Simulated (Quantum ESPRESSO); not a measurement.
**Magnetic state of FeGe2 from several starts**

Wanted: the moments of FeGe2 and the energy of each order that was tried.

Method: PBEsol; plane waves with GBRV 1.5 PBEsol potentials, no spin-orbit coupling, in Quantum ESPRESSO 7.5.

**What experiment says.**

For FeGe2, tetragonal Al2Cu type (bulk crystal), “Frustration-induced diffusive scattering anomaly and dimension change in rm FeGe2” (2021, arxiv:2108.06882) quotes earlier work: moment (ordered moment per Fe atom, in the basal plane) 1.2 μB [literature value quoted in the introduction; measurement temperature not given, exact …].

## 1. The structure

It takes space group I4/mcm (No. 140, tetragonal). The conventional cell has a = 5.919 Å, b = 5.919 Å, c = 4.903 Å, α = 90.00°, β = 90.00°, γ = 90.00°. Fe has 2 Fe at 2.45 Å and 8 Ge at 2.55 Å nearest. Ge has 4 Fe at 2.55 Å and 1 Ge at 2.59 Å nearest. Farther neighbours are not listed.

The cell comes from Materials Project 2023-11-01, a database of computed structures, and need not be the stable phase.

## 2. Start 1: ferro ++

The signs are those of the starting moments on the seeded atoms, the atoms that are given a moment.

pw.in

```
&CONTROL
  calculation = 'scf'
  prefix = 'pwscf'
  outdir = './tmp'
  pseudo_dir = './pseudo'
  disk_io = 'nowf'
/
&SYSTEM
  ibrav = 0
  nat = 6
  ntyp = 2
  ecutwfc = 40
  ecutrho = 280
  nbnd = 59
  occupations = 'smearing'
  smearing = 'fd'
  degauss = 0.00734986
  nspin = 2
  starting_magnetization(1) = 0.175
  starting_magnetization(2) = 0
/
&ELECTRONS
  conv_thr = 1.2d-08
  electron_maxstep = 150
  mixing_beta = 0.3
/
ATOMIC_SPECIES
Fe     55.8450 fe_pbesol_v1.5.uspp.F.UPF
Ge     72.6300 ge_pbesol_v1.4.uspp.F.UPF
CELL_PARAMETERS angstrom
  -2.9595565636    2.9595565636    2.4514030100
   2.9595565636   -2.9595565636    2.4514030100
   2.9595565636    2.9595565636   -2.4514030100
ATOMIC_POSITIONS crystal
Fe      0.7500000000    0.7500000000    0.0000000000
Fe      0.2500000000    0.2500000000    0.0000000000
Ge      0.1548926100    0.6548926100    0.8097852200
Ge      0.3451073900    0.1548926100    0.5000000000
Ge      0.6548926100    0.8451073900    0.5000000000
Ge      0.8451073900    0.3451073900    0.1902147800
K_POINTS automatic
8 8 8 0 0 0
```

Started as:

```sh
OMP_NUM_THREADS=1 mpirun -n 4 pw.x -nk 4 -in pw.in > pw.out
```

Output:

```text
Program PWSCF v.7.5 starts

     Message from routine setup:
     using ibrav=0 with symmetry is DISCOURAGED, use correct ibrav instead

     K-points division:     npool     =       4
     Subspace diagonalization in iterative solution of the eigenvalue problem:

     G-vector sticks info
     --------------------
     sticks:   dense  smooth     PW     G-vecs:    dense   smooth      PW
     Sum        1635     937    313                45933    19899    3935

     Using Slab Decomposition

     bravais-lattice index     =            0
     lattice parameter (alat)  =       9.1661  a.u.
     unit-cell volume          =     579.5950 (a.u.)^3
     number of atoms/cell      =            6
     number of atomic types    =            2
     number of electrons       =        88.00
     number of Kohn-Sham states=           59
     kinetic-energy cutoff     =      40.0000  Ry
     charge density cutoff     =     280.0000  Ry
     scf convergence threshold =      1.2E-08
     mixing beta               =       0.3000
     number of iterations used =            8  plain     mixing
     Exchange-correlation= SLA  PW   PSX  PSC
                           (   1   4  10   8   0   0   0)

     celldm(1)=   9.166112  celldm(2)=   0.000000  celldm(3)=   0.000000
     celldm(4)=   0.000000  celldm(5)=   0.000000  celldm(6)=   0.000000

     crystal axes: (cart. coord. in units of alat)
               a(1) = (  -0.610155   0.610155   0.505392 )
               a(2) = (   0.610155  -0.610155   0.505392 )
               a(3) = (   0.610155   0.610155  -0.505392 )

     reciprocal axes: (cart. coord. in units 2 pi/alat)
               b(1) = ( -0.000000  0.819464  0.989331 )
               b(2) = (  0.819464 -0.000000  0.989331 )
               b(3) = (  0.819464  0.819464  0.000000 )

     PseudoPot. # 1 for Fe read from file:
     fe_pbesol_v1.5.uspp.F.UPF
     Pseudo is Ultrasoft + core correction, Zval = 16.0
     Generated by new atomic code, or converted to UPF format
     Using radial grid of  861 points,  6 beta functions with:
                l(1) =   0
                l(2) =   0
                l(3) =   1
                l(4) =   1
                l(5) =   2
                l(6) =   2
     Q(r) pseudized with  8 coefficients,  rinner =    1.000   1.000   1.000
                                                       1.000   1.000

     PseudoPot. # 2 for Ge read from file:
     ge_pbesol_v1.4.uspp.F.UPF
     Pseudo is Ultrasoft + core correction, Zval = 14.0
     Generated by new atomic code, or converted to UPF format
     Using radial grid of  873 points,  6 beta functions with:
                l(1) =   0
                l(2) =   0
                l(3) =   1
                l(4) =   1
                l(5) =   2
                l(6) =   2
     Q(r) pseudized with  8 coefficients,  rinner =    1.400   1.400   1.400
                                                       1.400   1.400

     atomic species   valence    mass     pseudopotential
     Fe               16.00    55.84500     Fe( 1.00)
     Ge               14.00    72.63000     Ge( 1.00)

     Starting magnetic structure
     atomic species   magnetization
     Fe              0.175
     Ge              0.000

     16 Sym. Ops., with inversion, found ( 8 have fractional translation)

   Cartesian axes

     site n.     atom                  positions (alat units)
         1        Fe     tau(   1) = (  -0.0000000   0.0000000   0.7580881  )
         2        Fe     tau(   2) = (   0.0000000   0.0000000   0.2526960  )
         3        Ge     tau(   3) = (   0.7991723   0.1890171   0.0000000  )
         4        Ge     tau(   4) = (   0.1890171   0.4211382   0.0000000  )
         5        Ge     tau(   5) = (   0.4211382   0.1890171   0.5053921  )
         6        Ge     tau(   6) = (  -0.1890171   0.4211382   0.5053921  )

     number of k points=    59  Fermi-Dirac smearing, width (Ry)=  0.0073
                       cart. coord. in units 2pi/alat
        k(    1) = (   0.0000000   0.0000000   0.0000000), wk =   0.0019531
        k(    2) = (   0.1024329   0.1024329   0.0000000), wk =   0.0078125
        k(    3) = (   0.2048659   0.2048659   0.0000000), wk =   0.0078125
        k(    4) = (   0.3072988   0.3072988   0.0000000), wk =   0.0078125
        k(    5) = (  -0.4097318  -0.4097318   0.0000000), wk =   0.0039062
        [... 54 further k-points ...]

     Dense  grid:    45933 G-vectors     FFT dimensions: (  50,  50,  50)

     Smooth grid:    19899 G-vectors     FFT dimensions: (  40,  40,  40)

     Check: negative core charge=   -0.000022
     Generating pointlists ...
     new r_m :   0.2085 (alat units)  1.9109 (a.u.) for type    1
     new r_m :   0.2171 (alat units)  1.9898 (a.u.) for type    2

     Initial potential from superposition of free atoms

     starting charge      85.9968, renormalised to      88.0000
     Starting wfcs are   62 randomized atomic wfcs

     Self-consistent Calculation

     iteration #  1     ecut=    40.00 Ry     beta= 0.30
     Davidson diagonalization with overlap
     ethr =  1.00E-02,  avg # of iterations =  4.1

     total energy              =   -1349.36960436 Ry
     estimated scf accuracy    <      11.38729268 Ry

     total magnetization       =     0.88 Bohr mag/cell
     absolute magnetization    =     1.38 Bohr mag/cell

     iteration #  2     ecut=    40.00 Ry     beta= 0.30
     Davidson diagonalization with overlap
     ethr =  1.00E-02,  avg # of iterations =  2.3

     total energy              =   -1350.21174731 Ry
     estimated scf accuracy    <      38.92757571 Ry

     total magnetization       =     0.62 Bohr mag/cell
     absolute magnetization    =     1.10 Bohr mag/cell

     iteration #  3     ecut=    40.00 Ry     beta= 0.30
     Davidson diagonalization with overlap
     ethr =  1.00E-02,  avg # of iterations =  2.1

     total energy              =   -1353.14132319 Ry
     estimated scf accuracy    <       0.32143812 Ry

     total magnetization       =     2.61 Bohr mag/cell
     absolute magnetization    =     3.28 Bohr mag/cell

     [... further iterations left out ...]

     iteration # 11     ecut=    40.00 Ry     beta= 0.30
     Davidson diagonalization with overlap
     ethr =  1.23E-08,  avg # of iterations =  2.3

     total energy              =   -1353.21980097 Ry
     estimated scf accuracy    <       0.00000512 Ry

     total magnetization       =     2.46 Bohr mag/cell
     absolute magnetization    =     3.14 Bohr mag/cell

     iteration # 12     ecut=    40.00 Ry     beta= 0.30
     Davidson diagonalization with overlap
     ethr =  5.82E-09,  avg # of iterations =  1.5

     total energy              =   -1353.21980263 Ry
     estimated scf accuracy    <       0.00000039 Ry

     total magnetization       =     2.45 Bohr mag/cell
     absolute magnetization    =     3.13 Bohr mag/cell

     iteration # 13     ecut=    40.00 Ry     beta= 0.30
     Davidson diagonalization with overlap
     ethr =  4.48E-10,  avg # of iterations =  2.7

     total energy              =   -1353.21980305 Ry
     estimated scf accuracy    <       0.00000013 Ry

     total magnetization       =     2.45 Bohr mag/cell
     absolute magnetization    =     3.12 Bohr mag/cell

     iteration # 14     ecut=    40.00 Ry     beta= 0.30
     Davidson diagonalization with overlap
     ethr =  1.46E-10,  avg # of iterations =  2.5

     Magnetic moment per site  (integrated on atomic sphere of radius R)
     atom   1 (R=0.208)  charge= 14.4593  magn=  1.3655
     atom   2 (R=0.208)  charge= 14.4593  magn=  1.3655
     atom   3 (R=0.217)  charge= 12.0134  magn= -0.0436
     atom   4 (R=0.217)  charge= 12.0134  magn= -0.0436
     atom   5 (R=0.217)  charge= 12.0134  magn= -0.0436
     atom   6 (R=0.217)  charge= 12.0134  magn= -0.0436

     End of self-consistent calculation

     Number of k-points >= 100: set verbosity='high' to print the bands.

     the Fermi energy is    14.7901 ev

!    total energy              =   -1353.21980323 Ry
     estimated scf accuracy    <          6.1E-09 Ry
     smearing contrib. (-TS)   =      -0.00735363 Ry
     internal energy E=F+TS    =   -1353.21244960 Ry

     The total energy is F=E-TS. E is the sum of the following terms:
     one-electron contribution =    -687.38351373 Ry
     hartree contribution      =     423.33219583 Ry
     xc contribution           =    -288.70030840 Ry
     ewald contribution        =    -800.46082329 Ry

     total magnetization       =     2.45 Bohr mag/cell
     absolute magnetization    =     3.12 Bohr mag/cell

     convergence has been achieved in  14 iterations

=------------------------------------------------------------------------------=
   JOB DONE.
=------------------------------------------------------------------------------=
```

Run time: 2.3 min. Hardware: 4 MPI ranks of Arm Neoverse V1, shared host; peak memory 0.71 GiB; 9.2 min of CPU time.

Spin moment in the atom's sphere by atom:

| atom | spin moment in the atom's sphere (μB) |
| --- | --- |
| Fe1 | 1.37 |
| Fe2 | 1.37 |
| Ge3 | -0.04 |
| Ge4 | -0.04 |
| Ge5 | -0.04 |
| Ge6 | -0.04 |

This step gave:

```yaml
smearing_term_ts: 0.1001 eV
magnetization: 2.447 μB
absolute_magnetization: 3.117 μB
final_state: ferromagnetic
```

Spin density in the ab plane of the conventional cell at fractional z = 0.000, with atoms of Ge within 0.2 Å of it.

Values in units of 1e-2 e/Å³, 16 rows by 16 columns, each cell a mean:
```
-0.5 -0.6 -1.2 -1.7 -1.2 -0.5 -0.3 -0.5 -0.6 -0.5 -0.4 -0.6 -0.9 -0.9 -0.6 -0.5
-0.6 -0.8 -1.4 -1.8 -0.7 -0.6 -0.2 -0.3 -0.5 -0.3 -0.2 -0.3 -0.7 -1.0 -1.0 -0.8
-1.0 -0.9 -1.2 -1.3 -0.4 -1.5 -0.6 -0.5 -0.6 -0.3 -0.2 -0.3 -0.7 -1.3 -1.7 -1.5
-1.1 -0.7 -0.7 -0.7 -0.5 -0.4 -0.7 -1.2 -1.0 -0.5 -0.4 -0.5 -0.7 -0.9 -1.4 -1.6
-0.8 -0.4 -0.3 -0.4 -0.7 -1.3 -1.8 -1.7 -1.1 -0.8 -0.9 -1.0 -0.4 -0.7 -0.4 -0.8
-0.5 -0.3 -0.2 -0.3 -0.7 -1.2 -1.4 -1.2 -0.8 -0.9 -1.3 -1.5 -0.5 -1.4 -0.5 -0.3
-0.5 -0.4 -0.3 -0.4 -0.7 -0.9 -0.8 -0.6 -0.5 -0.7 -1.4 -1.8 -1.0 -0.3 -0.1 -0.4
-0.6 -0.5 -0.5 -0.8 -1.1 -1.0 -0.6 -0.5 -0.6 -0.5 -1.0 -1.5 -1.2 -0.6 -0.4 -0.6
-0.6 -0.4 -0.3 -0.8 -1.7 -1.5 -0.8 -0.5 -0.5 -0.5 -0.8 -0.9 -0.7 -0.5 -0.4 -0.5
-0.4 -0.1 -0.5 -0.4 -1.4 -1.7 -1.0 -0.6 -0.7 -1.0 -1.0 -0.8 -0.4 -0.2 -0.3 -0.4
-0.6 -0.2 -1.4 -0.7 -0.9 -1.3 -1.0 -0.9 -1.3 -1.7 -1.5 -1.0 -0.4 -0.2 -0.2 -0.5
-1.2 -0.9 -0.5 -0.4 -0.7 -0.7 -0.6 -0.9 -1.5 -1.6 -1.1 -0.8 -0.6 -0.4 -0.4 -0.7
-1.4 -1.8 -1.5 -1.0 -0.5 -0.3 -0.3 -0.6 -0.9 -0.5 -0.7 -0.4 -0.8 -1.0 -0.8 -0.9
-1.0 -1.4 -1.3 -0.9 -0.4 -0.2 -0.2 -0.4 -0.5 -0.2 -1.4 -0.7 -1.1 -1.5 -1.0 -0.8
-0.6 -0.7 -0.9 -0.8 -0.5 -0.3 -0.3 -0.5 -0.5 -0.2 -0.2 -0.5 -1.6 -1.7 -1.0 -0.5
-0.6 -0.5 -0.8 -1.1 -0.9 -0.6 -0.5 -0.6 -0.6 -0.5 -0.5 -0.9 -1.4 -1.3 -0.7 -0.5
```
Columns run along a (5.9 Å), rows up along b (5.9 Å), edges of the conventional cell, whose origin can differ from the input's. Atoms in or near the plane, at fractional coordinates: Ge at (0.65, 0.15), Ge at (0.15, 0.35), Ge at (0.85, 0.65), Ge at (0.35, 0.85).

Valence density in the ab plane of the conventional cell at fractional z = 0.000, with atoms of Ge within 0.2 Å of it. It is the smooth field of the valence electrons, not physical close to the nuclei.

Ten steps, logarithmic in the rise over the least value, from '0' (0 e/Å³) to '9' (39 e/Å³), each cell a mean:
```
0001233110000000
0001587310000000
0001698310000110
0001365200001321
0000111100015873
1000000000016983
1000000000014652
1110000010001211
1233100000000000
1587210000000000
2698310001100000
1465200012321000
0111000015872000
0000000026983100
0000000014652100
1000011111211000
```
Columns run along a (5.9 Å), rows up along b (5.9 Å), edges of the conventional cell, whose origin can differ from the input's. Atoms in or near the plane, at fractional coordinates: Ge at (0.65, 0.15), Ge at (0.15, 0.35), Ge at (0.85, 0.65), Ge at (0.35, 0.85).

(Continued in part 2 of 2.)

[Logs and program files are shortened in this print: banners, set-up blocks, solver, clock and traceback lines can be left out without a mark of their own.]

[Logs are printed without paths, hosts, clocks, repeated set-up lines and the standing remarks that a program may print on its own settings, such as how far it seeks lower states.]

[Hosts, paths, dates, database ids (printed as entryN), source tags and the programs' standing remarks are cut or masked in the printed files.]

[Where a cell is said to come from a database of computed structures, the database is the Materials Project.]
